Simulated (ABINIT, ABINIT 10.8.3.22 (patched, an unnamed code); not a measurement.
## Converging GW for H4C (I-43m) in ABINIT

Aim: raise bands and screening cutoff together for H4C (I-43m) and follow gap and time.

Main program and level: ABINIT 10.8.3.22 (patched build); LDA and many-body steps on it, plane waves.

Report form: the programs' logs are mostly left out.

**1. Starting point**

Symmetry: I-43m, No. 217, cubic system. Conventional cell: a = 4.958 Å, b = 4.958 Å, c = 4.958 Å, α = 90.00°, β = 90.00°, γ = 90.00°. Nearest to H lie 1 C at 1.09 Å. Nearest to C lie 4 H at 1.09 Å. Farther neighbours are not listed.

The cell and positions are those that the Materials Project relaxed with its own functionals (PBE, PBE+U or r2SCAN), kept fixed.

**2. Empty states on the mesh, 4×4×4 mesh, 113 bands**

This step: ABINIT 10.8.3.22 (patched build); DFT, LDA, plane waves, norm-conserving pseudopotentials.

The sums over transitions need many empty states on a uniform mesh; this step solves for them.

run.abi

```
acell 3*1.0 Angstrom
rprim 
  -2.478924680900 2.478924680900 2.478924680900
  2.478924680900 -2.478924680900 2.478924680900
  2.478924680900 2.478924680900 -2.478924680900
ntypat 2
znucl 1 6
natom 5
typat 1 1 1 1 2
xred 
  0.000000000000 0.000000000000 0.746312870000
  0.746312870000 0.000000000000 0.000000000000
  0.000000000000 0.746312870000 0.000000000000
  0.253687130000 0.253687130000 0.253687130000
  0.000000000000 0.000000000000 0.000000000000
pp_dirpath "pseudos"
pseudos "H.upf, C.upf"
ecut 37
ngkpt 4 4 4
nshiftk 1
shiftk 0 0 0
kptopt 1
chksymbreak 0
iscf -2
irdden 1
istwfk *1
nband 113
nbdbuf 10
tolwfr 1e-09
nstep 60
prtvol 0
indata_prefix "in"
outdata_prefix "out"
tmpdata_prefix "tmp"
```

Run with:

```console
$ abinit run.abi > log
```

Run time: 89 s. Hardware: 1 MPI rank of Arm Neoverse V2, shared host; peak memory 0.13 GiB.

Numbers from this step:

| Property | Result |
| --- | --- |
| gap | 7.292 eV |
| k of the valence top | 0, 0, 0 |
| k of the conduction bottom | 0, 0, 0 |
| least direct gap | 7.292 eV |
| k points computed | 8 |
| lowest point of the top converged band, above the valence top | 79.5168 eV |

On this mesh the gap is 7.292 eV.

The density comes from a self-consistent run that is not shown.

**3. Screening, 4×4×4 mesh, 16 bands, screening to 62.6 eV**

The RPA dielectric matrix is built and inverted for each q.

This step: RPA screening on LDA, plane waves, norm-conserving pseudopotentials.

Changes to run.abi since step 2:

```diff
@@ -23,10 +23,11 @@
 chksymbreak 0
-iscf -2
-irdden 1
 istwfk *1
-nband 113
-nbdbuf 10
-tolwfr 1e-09
-nstep 60
-prtvol 0
+occopt 1
+irdwfk 1
+optdriver 3
+nband 16
+ecuteps 2.3
+inclvkb 2
+awtr 1
+symchi 1
 indata_prefix "in"
```

Run with:

```console
$ abinit run.abi > log
```

Elapsed: 3.3 s, on 1 MPI rank; peak memory 0.14 GiB.

This step gave:

```
ε∞ with local fields, on this mesh, along the program's q direction : 1.613
the same without local fields                                       : 1.782
plasma frequency                                                    : 13.45 eV
plane waves in the screening matrix                                 : 79
```

Local fields lower ε∞ by 10 %.

**4. 16 bands, 62.6 eV**

The self-energy is evaluated for the states that the input lists, and the levels follow from it, in one-shot runs by the linearised quasiparticle equation.

This step: G0W0 on LDA, plane waves, norm-conserving pseudopotentials.

Changes to run.abi since step 3:

```diff
@@ -26,8 +26,15 @@
 irdwfk 1
-optdriver 3
+optdriver 4
 nband 16
+gwcalctyp 0
+ecutsigx 37
+symsigma 1
+nkptgw 1
+kptgw 
+  0.0000000000 0.0000000000 0.0000000000
+bdgw 
+  2 8
 ecuteps 2.3
-inclvkb 2
-awtr 1
-symchi 1
+irdscr 1
+ppmodel 1
 indata_prefix "in"
```

Run with:

```console
$ abinit run.abi > log
```

Wall time 2.1 s (1 MPI rank); peak memory 0.15 GiB.

This step gave:

```yaml
g0w0_gap_on_the_points_computed: 11.59 eV
starting_gap_on_the_mesh: 7.292 eV
k_of_the_valence_top: 0, 0, 0
k_of_the_conduction_bottom: 0, 0, 0
z_at_the_valence_top: 0.851
z_at_the_conduction_bottom: 0.902
least_direct_g0w0_gap_on_the_computed_points: 11.59 eV
```

The gap on the mesh goes from 7.29 eV to 11.59 eV, a correction of +4.30 eV.

**5. Screening, 4×4×4 mesh, 44 bands, screening to 114.3 eV**

This step: RPA screening on LDA, plane waves, norm-conserving pseudopotentials.

Changes to run.abi since step 4:

```diff
@@ -26,15 +26,8 @@
 irdwfk 1
-optdriver 4
-nband 16
-gwcalctyp 0
-ecutsigx 37
-symsigma 1
-nkptgw 1
-kptgw 
-  0.0000000000 0.0000000000 0.0000000000
-bdgw 
-  2 8
-ecuteps 2.3
-irdscr 1
-ppmodel 1
+optdriver 3
+nband 44
+ecuteps 4.2
+inclvkb 2
+awtr 1
+symchi 1
 indata_prefix "in"
```

Run with:

```console
$ abinit run.abi > log
```

Run time: 10 s. Hardware: 1 MPI rank; peak memory 0.18 GiB.

Numbers from this step:

| Item | Value |
| --- | --- |
| ε∞ with local fields, on this mesh, along the program's q direction | 1.608 |
| the same without local fields | 1.814 |
| plasma frequency | 13.45 eV |
| plane waves in the screening matrix | 177 |

**6. 44 bands, 114.3 eV**

This step: G0W0 on LDA, plane waves, norm-conserving pseudopotentials.

Changes to run.abi since step 5:

```diff
@@ -26,8 +26,15 @@
 irdwfk 1
-optdriver 3
+optdriver 4
 nband 44
+gwcalctyp 0
+ecutsigx 37
+symsigma 1
+nkptgw 1
+kptgw 
+  0.0000000000 0.0000000000 0.0000000000
+bdgw 
+  2 8
 ecuteps 4.2
-inclvkb 2
-awtr 1
-symchi 1
+irdscr 1
+ppmodel 1
 indata_prefix "in"
```

Run with:

```console
$ abinit run.abi > log
```

Run time: 5 s. Hardware: 1 MPI rank; peak memory 0.19 GiB.

This step gave:

| Item | Value |
| --- | --- |
| G0W0 gap on the points computed | 11.67 eV |
| starting gap on the mesh | 7.292 eV |
| k of the valence top | 0, 0, 0 |
| k of the conduction bottom | 0, 0, 0 |
| Z at the valence top | 0.842 |
| Z at the conduction bottom | 0.898 |
| least direct G0W0 gap on the computed points | 11.67 eV |

Against G0W0 in ABINIT (4×4×4 mesh, 16 bands, screening to 62.6 eV, Godby-Needs plasmon pole), the gap moves by +0.077 eV.

**7. Screening, 4×4×4 mesh, 103 bands, screening to 176.9 eV**

This step: RPA screening on LDA, plane waves, norm-conserving pseudopotentials.

Changes to run.abi since step 6:

```diff
@@ -26,15 +26,8 @@
 irdwfk 1
-optdriver 4
-nband 44
-gwcalctyp 0
-ecutsigx 37
-symsigma 1
-nkptgw 1
-kptgw 
-  0.0000000000 0.0000000000 0.0000000000
-bdgw 
-  2 8
-ecuteps 4.2
-irdscr 1
-ppmodel 1
+optdriver 3
+nband 103
+ecuteps 6.5
+inclvkb 2
+awtr 1
+symchi 1
 indata_prefix "in"
```

Run with:

```console
$ abinit run.abi > log
```

Elapsed: 37 s, on 1 MPI rank; peak memory 0.33 GiB.

Numbers from this step:

```
ε∞ with local fields, on this mesh, along the program's q direction : 1.606
the same without local fields                                       : 1.817
plasma frequency                                                    : 13.45 eV
plane waves in the screening matrix                                 : 321
```

**8. 103 bands, 176.9 eV**

This step: G0W0 on LDA, plane waves, norm-conserving pseudopotentials.

Changes to run.abi since step 7:

```diff
@@ -26,8 +26,15 @@
 irdwfk 1
-optdriver 3
+optdriver 4
 nband 103
+gwcalctyp 0
+ecutsigx 37
+symsigma 1
+nkptgw 1
+kptgw 
+  0.0000000000 0.0000000000 0.0000000000
+bdgw 
+  2 8
 ecuteps 6.5
-inclvkb 2
-awtr 1
-symchi 1
+irdscr 1
+ppmodel 1
 indata_prefix "in"
```

Run with:

```console
$ abinit run.abi > log
```

Elapsed: 25 s, on 1 MPI rank; peak memory 0.37 GiB.

Numbers from this step:

```yaml
g0w0_gap_on_the_points_computed: 11.85 eV
starting_gap_on_the_mesh: 7.292 eV
k_of_the_valence_top: 0, 0, 0
k_of_the_conduction_bottom: 0, 0, 0
least_direct_g0w0_gap_on_the_computed_points: 11.85 eV
```

Against G0W0 in ABINIT (4×4×4 mesh, 44 bands, screening to 114.3 eV, Godby-Needs plasmon pole), the gap moves by +0.182 eV.

**9. Side by side**

Times are wall times on 1 MPI rank of Arm Neoverse V2, shared host, good to a factor of about two. A run's time includes the screening step that it read.

```
                run   mesh  bands  screening cutoff (eV)  DFT gap (eV)  gap on the mesh (eV)  direct (eV)  ε∞ used   time
  16 bands, 62.6 eV  4×4×4     16                   62.6         7.292                11.590       11.590     1.61  5.4 s
 44 bands, 114.3 eV  4×4×4     44                  114.3         7.292                11.667       11.667     1.61   15 s
103 bands, 176.9 eV  4×4×4    103                  176.9         7.292                11.849       11.849     1.61   62 s
```

**10. What came out**

| Item | Value |
| --- | --- |
| 16 bands, 62.6 eV | 11.590 eV |
| 44 bands, 114.3 eV | 11.667 eV |
| 103 bands, 176.9 eV | 11.849 eV |
| known limits | not at the basis limit |

**Reading.** From the first rung to the last the gap moves by +0.26 eV for 12 times the time. The steps are not yet shrinking, so no limit is drawn. In the G0W0 runs levels were corrected at 1 k point alone, so a gap called «on the mesh» is the least over those, and an edge elsewhere would be missed.

[Paths, hosts, dates, memory and timing lines, banners, echoed tables and standing remarks are left out of the program output.]

[Logs are printed without paths, hosts, clocks, repeated set-up lines and the standing remarks that a program may print on its own settings, such as how far it seeks lower states.]

[Runs of the session that timed out or met a known fault of the program may be left out.]

[Hosts, paths, dates, database ids (printed as entryN), source tags and the programs' standing remarks are cut or masked in the printed files.]

[G0W0 gaps are taken among the corrected bands and points alone; a level outside them can change the order at an edge.]

[Where the unnamed code stands beside ABINIT at settings called matched, ABINIT's density can come from a denser mesh and the files from another edition; pairs whose starting gaps differed by over 0.03 eV were left out, so agreement reads better than it is.]
